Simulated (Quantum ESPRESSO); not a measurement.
# Iridium: heat capacity C_V against temperature, fitted and tested on a withheld row

The database entry behind the starting cell differs from later determinations by our own check (0.1 to 0.3 % short, probably kX units), so it need not match the best structure at ambient conditions.

System: Iridium, 1 Ir in the cell, space group Fm-3m. Cell as run: a = 2.694, b = 2.694, c = 2.694 Å, angles 60.0, 60.0, 60.0°, 1 atoms. From the study “Iridium (Fm-3m): from the cell to the phonon bands”.

Method: DFT LDA, scalar-relativistic, plane waves, PseudoDojo norm-conserving pseudopotentials (Quantum ESPRESSO 7.5). Settings shared by all rows: cutoff 75 Ry, 16×16×16 k-mesh, Marzari-Vanderbilt occupations, smearing width 0.02 Ry, 4×4×4 q-mesh, acoustic sum rule “simple”, DOS mesh 20×20×20. These are harmonic frequencies at zero temperature: anharmonic shifts and linewidths and thermal expansion are left out. Spin-orbit coupling is left out, which can matter for the heavy elements here.

Harmonic thermodynamic functions per atom, summed over the density of states scaled to three modes an atom; melting is ignored.

Computed values, one withheld:

```tsv
temperature (K)	heat capacity C_V (J/mol-atom/K)
0	0.00
50	7.34
100	17.36
200	22.67
300	23.90
400	24.35
500	24.56
600	24.68
700	24.75
800	24.79
900	24.82
1000	?
```

**Question.** Fit the rows given and predict the heat capacity C_V at temperature = 1000 K.

**Law.** At high temperature the harmonic heat capacity approaches 3R as C_V = 3R (1 − Θ²/20T² + b/T⁴), a parabola in 1/T², with Θ the second-moment Debye temperature. Only rows above 0.85 × 3R are used. In symbols, C_V = c0 + c1 w + c2 w², w = 10⁴/T², with heat capacity C_V in J/mol-atom/K.

**Fit.** Least squares on 8 rows gives c0 = 24.9413, c1 = -9.5875 and c2 = 2.0067.

```tsv
temperature (K)	w	computed	fit	computed − fit
200	0.25	22.67	22.670	0.000
300	0.11111	23.90	23.901	-0.001
400	0.0625	24.35	24.350	0.000
500	0.04	24.56	24.561	-0.001
600	0.027778	24.68	24.677	0.003
700	0.020408	24.75	24.746	0.004
800	0.015625	24.79	24.792	-0.002
900	0.012346	24.82	24.823	-0.003
```

The intercept, 24.94, stands against 3R = 24.94 J/(mol K). From the linear term, Θ = √(−20 × 10⁴ c1 / c0) = 277 K.

**Prediction.** At temperature = 1000 K, w = 0.01, so the law predicts 24.846 J/mol-atom/K. The computed value is 24.85 J/mol-atom/K, within one unit of its last digit of the prediction. The row lies beyond the fitted rows, so this is an extrapolation. The miss is of the size of the rounding of the printed values.

Wall times in the study that this comes from, which may hold more runs than are used here (LDA, Ir, 1 atom, k-mesh 16×16×16, cutoff 75 Ry), on shared hosts:

| program | run | q-mesh | hardware | wall time |
| --- | --- | --- | --- | --- |
| Quantum ESPRESSO's pw.x | SCF | – | 4 MPI ranks of Intel Xeon at 2.70GHz | 9.3 s |
| Quantum ESPRESSO's ph.x | phonons by linear response | 4×4×4 | 4 MPI ranks of Intel Xeon at 2.70GHz | 55 min |
| Quantum ESPRESSO's matdyn.x | phonon density of states | 4×4×4 | 1 thread of Intel Xeon at 2.70GHz | 5.8 s |

Each time is that of one step. Some steps read the files of earlier runs, which need not all be listed here.

[Host names and launcher messages were left out of these logs when they were recorded.]

[Logs are printed without paths, hosts, clocks, repeated set-up lines and the standing remarks that a program may print on its own settings, such as how far it seeks lower states.]

[Hosts, paths, dates, database ids (printed as entryN), source tags and the programs' standing remarks are cut or masked in the printed files.]
